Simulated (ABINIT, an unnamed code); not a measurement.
# SnAs (Fm-3m): phonons and their coupling to the electrons, part 4 of 6

Aim: phonons of metallic SnAs (Fm-3m) and how strongly they couple to the electrons.

ABINIT 10.8.3; DFT PBE, scalar-relativistic, plane waves, PseudoDojo norm-conserving pseudopotentials.

So far. Step 7 (Interpolated phonon bands): All branches are real along the path. Step 8 (Sums over the zone): At 300 K the heat capacity has reached 98 % of the Dulong-Petit value. The relaxed cell has a = 5.812 Å (conventional setting).

The database entry behind the starting cell differs from later determinations by our own check (an axis about 0.7 % short against later determinations), so it need not match the best structure at ambient conditions.

**10. Electron-phonon sums**

The double-delta sum over the Fermi surface is done by tetrahedra, which need no width.

eph.abi reads:

```
# electron-phonon driver
optdriver 7
eph_task 1
getwfk_filepath "nscfo_WFK"
getddb_filepath "all_DDB"
getdvdb_filepath "all_DVDB"
ddb_ngqpt 4 4 4
eph_intmeth 2
eph_fsewin 0.15
symdynmat 0
dipdip 0
dipquad 0
quadquad 0
ph_ngqpt 12 12 12
ph_nqshift 1
ph_qshift 0.0 0.0 0.0
ph_intmeth 1
ph_smear 3.0 meV
ph_ndivsm 8
ph_nqpath 3
ph_qpath 
    0.0 0.0 0.0
    0.5 0.0 0.5
    0.625 0.25 0.625
prtphdos 0

# basis, mesh and filling
ecut 38.0
ngkpt 16 16 16
nshiftk 1
shiftk 0.0 0.0 0.0
istwfk *1
occopt 7
tsmear 0.01
nband 22
nstep 100
diemac 1000000.0
prtebands 0
prtgsr 0

# cell and atoms
acell 3*1.0 Angstrom
rprim 
    0.0 2.906180371 2.906180371
    2.906180371 0.0 2.906180371
    2.906180371 2.906180371 0.0
ntypat 2
znucl 50 33
natom 2
typat 1 2
xred 
    0.0 0.0 0.0
    0.5 0.5 0.5
pp_dirpath "./pseudo"
pseudos "Sn.upf, As.upf"
```

Run with:

```sh
mrgdv merge all_DVDB dfpt_gammao_POT1 dfpt_gammao_POT4 dfpt_qo_DS1_POT1 dfpt_qo_DS1_POT2 dfpt_qo_DS1_POT4 dfpt_qo_DS1_POT5 dfpt_qo_DS2_POT1 dfpt_qo_DS2_POT2 dfpt_qo_DS2_POT4 dfpt_qo_DS2_POT5 dfpt_qo_DS3_POT1 dfpt_qo_DS3_POT4 dfpt_qo_DS4_POT1 dfpt_qo_DS4_POT2 dfpt_qo_DS4_POT3 dfpt_qo_DS4_POT4 dfpt_qo_DS4_POT5 dfpt_qo_DS4_POT6 dfpt_qo_DS5_POT1 dfpt_qo_DS5_POT3 dfpt_qo_DS5_POT4 dfpt_qo_DS5_POT6 dfpt_qo_DS6_POT1 dfpt_qo_DS6_POT4 dfpt_qo_DS7_POT1 dfpt_qo_DS7_POT2 dfpt_qo_DS7_POT4 dfpt_qo_DS7_POT5
OMP_NUM_THREADS=1 mpirun -n 16 abinit eph.abi > eph.log
```

eph.abo, the main output file:

```text
[banners, grids, parts of the stress and lines that vanish by symmetry left out]
- input  file    -> eph.abi
- output file    -> eph.abo
- root for input  files -> ephi
- root for output files -> epho

 Symmetries : space group Fm -3 m (#225); Bravais cF (face-center cubic)
================================================================================
 Values of the parameters that define the memory need of the present run
     intxc =       0    ionmov =       0      iscf =       7    lmnmax =       6
     lnmax =       6     mgfft =      45  mpssoang =       3    mqgrid =    3001
     natom =       2  nloc_mem =       1    nspden =       1   nspinor =       1
    nsppol =       1      nsym =      48    n1xccc =    2501    ntypat =       2
    occopt =       7   xclevel =       2
-    mband =          22        mffmem =           1         mkmem =          10
       mpw =        3729          nfft =       91125          nkpt =         145
================================================================================
================================================================================

--------------------------------------------------------------------------------
------------- Echo of variables that govern the present computation ------------
--------------------------------------------------------------------------------
-
- outvars: echo of selected default values
-   iomode0 =  0 , fftalg0 =312 , wfoptalg0 =  0
-
- outvars: echo of global parameters not present in the input file
-  max_nthreads =    1
-
 -outvars: echo values of preprocessed input variables --------
            acell      1.8897261259E+00  1.8897261259E+00  1.8897261259E+00 Bohr
              amu      1.18710000E+02  7.49215900E+01
        ddb_ngqpt        4    4    4
           dipdip           0
          dipquad           0
             ecut      3.80000000E+01 Hartree
       eph_fsewin      1.50000000E-01 Hartree
-          fftalg         312
           istwfk        1    0    0    0    0    0    0    0    1    0
                         0    0    0    0    0    0    0    0    0    0
                         0    0    0    0    0    0    0    0    0    0
                         0    0    0    0    0    0    0    0    0    0
                         0    0    0    0    0    0    0    0    0    0
                       outvar_i_n : Printing only first  50 k-points.
              ixc     -101130
              kpt      0.00000000E+00  0.00000000E+00  0.00000000E+00
                       6.25000000E-02  0.00000000E+00  0.00000000E+00
                       1.25000000E-01  0.00000000E+00  0.00000000E+00
                       1.87500000E-01  0.00000000E+00  0.00000000E+00
                       [...]
                       outvar_i_n : Printing only first  50 k-points.
         kptrlatt       16    0    0      0   16    0      0    0   16
          kptrlen      1.24267171E+02
P           mkmem          10
            natom           2
            nband          22
            ngfft          45      45      45
             nkpt         145
            nstep         100
             nsym          48
           ntypat           2
              occ      2.000000  2.000000  2.000000  2.000000  2.000000  2.000000
                       2.000000  2.000000  2.000000  2.000000  2.000000  2.000000
                       2.000000  2.000000  1.000000  0.000000  0.000000  0.000000
                       0.000000  0.000000  0.000000  0.000000
                       [...]
                       prtocc : prtvol=0, do not print more k-points.
           occopt           7
        optdriver           7
       ph_intmeth        1
        ph_ndivsm           8
         ph_ngqpt       12   12   12
        ph_nqpath           3
         ph_smear      1.10247967E-04 Hartree
        prtebands           0
           prtgsr           0
         prtphdos           0
         quadquad           0
            rprim      0.0000000000E+00  2.9061803710E+00  2.9061803710E+00
                       2.9061803710E+00  0.0000000000E+00  2.9061803710E+00
                       2.9061803710E+00  2.9061803710E+00  0.0000000000E+00
          spgroup         225
        symdynmat        0
           symrel      1  0  0   0  1  0   0  0  1      -1  0  0   0 -1  0   0  0 -1
                       0 -1  1   0 -1  0   1 -1  0       0  1 -1   0  1  0  -1  1  0
                      -1  0  0  -1  0  1  -1  1  0       1  0  0   1  0 -1   1 -1  0
                       0  1 -1   1  0 -1   0  0 -1       0 -1  1  -1  0  1   0  0  1
                       [...]
            typat      1  2
              wtk        0.00024    0.00195    0.00195    0.00195    0.00195    0.00195
                         0.00195    0.00195    0.00098    0.00146    0.00586    0.00586
                         0.00586    0.00586    0.00586    0.00586    0.00586    0.00586
                         0.00586    0.00586    0.00586    0.00586    0.00586    0.00293
                       [...]
                       outvars : Printing only first  50 k-points.
           xangst      0.0000000000E+00  0.0000000000E+00  0.0000000000E+00
                       2.9061803710E+00  2.9061803710E+00  2.9061803710E+00
            xcart      0.0000000000E+00  0.0000000000E+00  0.0000000000E+00
                       5.4918849737E+00  5.4918849737E+00  5.4918849737E+00
             xred      0.0000000000E+00  0.0000000000E+00  0.0000000000E+00
                       5.0000000000E-01  5.0000000000E-01  5.0000000000E-01
            znucl       50.00000   33.00000

================================================================================

 chkinp: Checking input parameters for consistency.

================================================================================
== DATASET  1 ==================================================================
-   mpi_nproc: 16, omp_nthreads: 1 (-1 if OMP is not activated)

--- !DatasetInfo
iteration_state: {dtset: 1, }
dimensions: {natom: 2, nkpt: 145, mband: 22, nsppol: 1, nspinor: 1, nspden: 1, mpw: 3729, }
cutoff_energies: {ecut:  38.0, pawecutdg:  -1.0, }
electrons: {nelect:   2.90000000E+01, charge:   0.00000000E+00, occopt:   7.00000000E+00, tsmear:   1.00000000E-02, }
meta: {optdriver: 7, eph_task: 1, }
...

 mkfilename: getwfk from: nscfo_WFK

 mkfilename: getddb from: all_DDB

 mkfilename: getdvdb from: all_DVDB

- Reading GS states from WFK file: nscfo_WFK
- Reading DDB from file: all_DDB
- Reading DVDB from file: all_DVDB

  ==== Info on the Cryst% object ====
 Real(R)+Recip(G) space primitive vectors, cartesian coordinates (Bohr,Bohr^-1):
 R(1)=  0.0000000  5.4918850  5.4918850  G(1)= -0.0910434  0.0910434  0.0910434
 R(2)=  5.4918850  0.0000000  5.4918850  G(2)=  0.0910434 -0.0910434  0.0910434
 R(3)=  5.4918850  5.4918850  0.0000000  G(3)=  0.0910434  0.0910434 -0.0910434
 Unit cell volume ucvol=  3.3127929E+02 bohr^3
 Angles (23,13,12)=  6.00000000E+01  6.00000000E+01  6.00000000E+01 degrees
 Time-reversal symmetry is present
 Reduced atomic positions [iatom, xred, symbol]:
    1)    0.0000000  0.0000000  0.0000000  Sn
    2)    0.5000000  0.5000000  0.5000000  As

 DDB file with 8 blocks has been read.
- Cannot find dielectric tensor and Born effective charges in DDB file: all_DDB
 Values initialized with zeros.
- Cannot find quadrupole tensor in DDB file: all_DDB
 Values initialized with zeros.
       Homogeneous q point set in the B.Z.
 Grid q points  :       64
  1)   0.00000000E+00  0.00000000E+00  0.00000000E+00
  2)   2.50000000E-01  0.00000000E+00  0.00000000E+00
  3)   5.00000000E-01  0.00000000E+00  0.00000000E+00
  4)  -2.50000000E-01  0.00000000E+00  0.00000000E+00
  5)   0.00000000E+00  2.50000000E-01  0.00000000E+00
  6)   2.50000000E-01  2.50000000E-01  0.00000000E+00
  7)   5.00000000E-01  2.50000000E-01  0.00000000E+00
  8)  -2.50000000E-01  2.50000000E-01  0.00000000E+00
  9)   0.00000000E+00  5.00000000E-01  0.00000000E+00
 10)   2.50000000E-01  5.00000000E-01  0.00000000E+00
 11)   5.00000000E-01  5.00000000E-01  0.00000000E+00
 12)  -2.50000000E-01  5.00000000E-01  0.00000000E+00
 13)   0.00000000E+00 -2.50000000E-01  0.00000000E+00
 14)   2.50000000E-01 -2.50000000E-01  0.00000000E+00
[...]
58)   2.50000000E-01  5.00000000E-01 -2.50000000E-01
 59)   5.00000000E-01  5.00000000E-01 -2.50000000E-01
 60)  -2.50000000E-01  5.00000000E-01 -2.50000000E-01
 61)   0.00000000E+00 -2.50000000E-01 -2.50000000E-01
 62)   2.50000000E-01 -2.50000000E-01 -2.50000000E-01
 63)   5.00000000E-01 -2.50000000E-01 -2.50000000E-01
 64)  -2.50000000E-01 -2.50000000E-01 -2.50000000E-01

 The interatomic forces have been obtained

--- Pseudopotential description ------------------------------------------------
- pspini: atom type   1  psp file is ./pseudo/Sn.upf

- pspini: atom type   2  psp file is ./pseudo/As.upf

   1.78523737E+03                                ecore*ucvol(ha*bohr**3)
--------------------------------------------------------------------------------

 Linear tetrahedron method.
 Mesh step:  10.0 (meV) with npts: 5444
 From emin: -32.9 to emax:  21.5 (eV)
 Number of k-points in the IBZ: 145
 Fermi level:   5.60125727E+00 (eV)
 Total electron DOS at Fermi level in states/eV:   7.91913070E-01
 Total number of electrons at eF:   29.0

- Writing electron DOS to file: epho_EDOS

 ==== Fermi surface info ====
 FS integration done with tetrahedron method
 Total number of k-points in the full mesh: 4096
 For spin: 1
    Number of BZ k-points close to the Fermi surface: 4096 [100.0 %]
    Maximum number of bands crossing the Fermi level: 7
    min band: 12
    Max band: 18

 q-point =    0.000000E+00    0.000000E+00    0.000000E+00
 Mode number    Frequency (Ha)  Linewidth (Ha)  Lambda(q,n)
    1        0.000000E+00    0.000000E+00    0.000000E+00
    2        0.000000E+00    0.000000E+00    0.000000E+00
    3        0.000000E+00    0.000000E+00    0.000000E+00
    4        3.397116E-04    3.556400E-16    4.552100E-11
    5        3.397116E-04    1.212064E-15    1.551410E-10
    6        3.397116E-04    1.051480E-17    1.345867E-12

 q-point =    2.500000E-01    0.000000E+00    0.000000E+00
 Mode number    Frequency (Ha)  Linewidth (Ha)  Lambda(q,n)
    1        2.876139E-04    1.095091E-07    1.955475E-02
    2        2.876139E-04    1.095098E-07    1.955488E-02
    3        3.774773E-04    1.622329E-06    1.681819E-01
    4        4.633290E-04    2.228314E-06    1.533272E-01
    5        4.633290E-04    2.228318E-06    1.533275E-01
    6        4.943842E-04    4.193723E-06    2.534501E-01

 q-point =    5.000000E-01    0.000000E+00    0.000000E+00
 Mode number    Frequency (Ha)  Linewidth (Ha)  Lambda(q,n)
    1        4.475531E-04    3.090526E-07    2.279110E-02
[...]
q-point =    2.500000E-01    2.500000E-01    0.000000E+00
 Mode number    Frequency (Ha)  Linewidth (Ha)  Lambda(q,n)
[...]
q-point =    5.000000E-01    2.500000E-01    0.000000E+00
 Mode number    Frequency (Ha)  Linewidth (Ha)  Lambda(q,n)
[...]
q-point =   -2.500000E-01    2.500000E-01    0.000000E+00
 Mode number    Frequency (Ha)  Linewidth (Ha)  Lambda(q,n)
[...]
q-point =    5.000000E-01    5.000000E-01    0.000000E+00
 Mode number    Frequency (Ha)  Linewidth (Ha)  Lambda(q,n)
[...]
6        6.258415E-04    7.789094E-07    2.937515E-02

 q-point =   -2.500000E-01    5.000000E-01    2.500000E-01
 Mode number    Frequency (Ha)  Linewidth (Ha)  Lambda(q,n)
    1        2.474517E-04    1.479489E-07    3.569050E-02
    2        2.474517E-04    1.479525E-07    3.569137E-02
    3        4.565061E-04    7.716110E-07    5.469244E-02
    4        5.416286E-04    2.099283E-06    1.057036E-01
    5        5.434420E-04    3.484515E-06    1.742841E-01
    6        5.434420E-04    3.484553E-06    1.742860E-01

 lambda=   0.5213

== END DATASET(S) ==============================================================
================================================================================

 -outvars: echo values of variables after computation
            acell      1.8897261259E+00  1.8897261259E+00  1.8897261259E+00 Bohr
           etotal      0.0000000000E+00
            fcart      0.0000000000E+00  0.0000000000E+00  0.0000000000E+00
           strten      0.0000000000E+00  0.0000000000E+00  0.0000000000E+00
================================================================================
```

Hardware: 16 MPI ranks of Arm Neoverse V2, shared host.

This step gave:

```
electron-phonon coupling constant                   : 0.5213
density of states at the Fermi level                : 0.7919 states/eV/cell
logarithmic mean frequency weighted by the coupling : 143.3 K
```

Couplings of single modes at the solved wavevectors; frequencies and widths converted from Hartree. Mode couplings, the first 40 of 45 rows:

```csv
q (fractions),mode,frequency (cm⁻¹),lambda,linewidth (GHz)
0 0 0,4,74.6,0,0
0 0 0,5,74.6,0,0
0 0 0,6,74.6,0,0
0.25 0 0,1,63.1,0.0196,0.72
0.25 0 0,2,63.1,0.0196,0.72
0.25 0 0,3,82.8,0.1682,10.67
0.25 0 0,4,101.7,0.1533,14.66
0.25 0 0,5,101.7,0.1533,14.66
0.25 0 0,6,108.5,0.2535,27.59
0.5 0 0,1,98.2,0.0228,2.03
0.5 0 0,2,98.2,0.0228,2.03
0.5 0 0,3,120.2,0.0507,6.77
0.5 0 0,4,120.2,0.0507,6.77
0.5 0 0,5,131.4,0.0983,15.69
0.5 0 0,6,141,0.0309,5.68
0.25 0.25 0,1,37.8,0.0226,0.3
0.25 0.25 0,2,37.8,0.0226,0.3
0.25 0.25 0,3,71.8,0.2516,12
0.25 0.25 0,4,71.8,0.2516,12
0.25 0.25 0,5,103.6,0.0656,6.5
0.25 0.25 0,6,137,0.1492,25.89
0.5 0.25 0,1,68.9,0.0819,3.59
0.5 0.25 0,2,73.5,0.0704,3.52
0.5 0.25 0,3,95,0.0426,3.55
0.5 0.25 0,4,120.7,0.0617,8.31
0.5 0.25 0,5,120.7,0.0793,10.69
0.5 0.25 0,6,130.1,0.0936,14.64
-0.25 0.25 0,1,52.5,0.0197,0.5
-0.25 0.25 0,2,92.7,0.0487,3.88
-0.25 0.25 0,3,108.6,0.1437,15.67
-0.25 0.25 0,4,117.6,0.1957,25.01
-0.25 0.25 0,5,126.9,0.0467,6.95
-0.25 0.25 0,6,130.9,0.1158,18.35
0.5 0.5 0,1,39.3,0.0165,0.24
0.5 0.5 0,2,39.3,0.0165,0.24
0.5 0.5 0,3,56.6,0.0457,1.36
0.5 0.5 0,4,96.4,0.0976,8.38
0.5 0.5 0,5,96.4,0.0976,8.38
0.5 0.5 0,6,137.4,0.0294,5.12
-0.25 0.5 0.25,1,54.3,0.0357,0.97
```

The run also writes an interpolated α²F; it is smeared by 3 meV, which distorts soft spectra, and is not used here.

λ sums to 0.52 on the q mesh, where the acoustic modes at Γ count as zero; the strongest single coupling, 0.25, is that of mode 6 at q = (0.25 0 0) (the Gaussian sums give totals of 0.76 and 0.75).

(Continued in part 5 of 6.)

[Host names and launcher messages were left out of these logs when they were recorded.]

[Logs are printed without paths, hosts, clocks, repeated set-up lines and the standing remarks that a program may print on its own settings, such as how far it seeks lower states.]

[Hosts, paths, dates, database ids (printed as entryN), source tags and the programs' standing remarks are cut or masked in the printed files.]
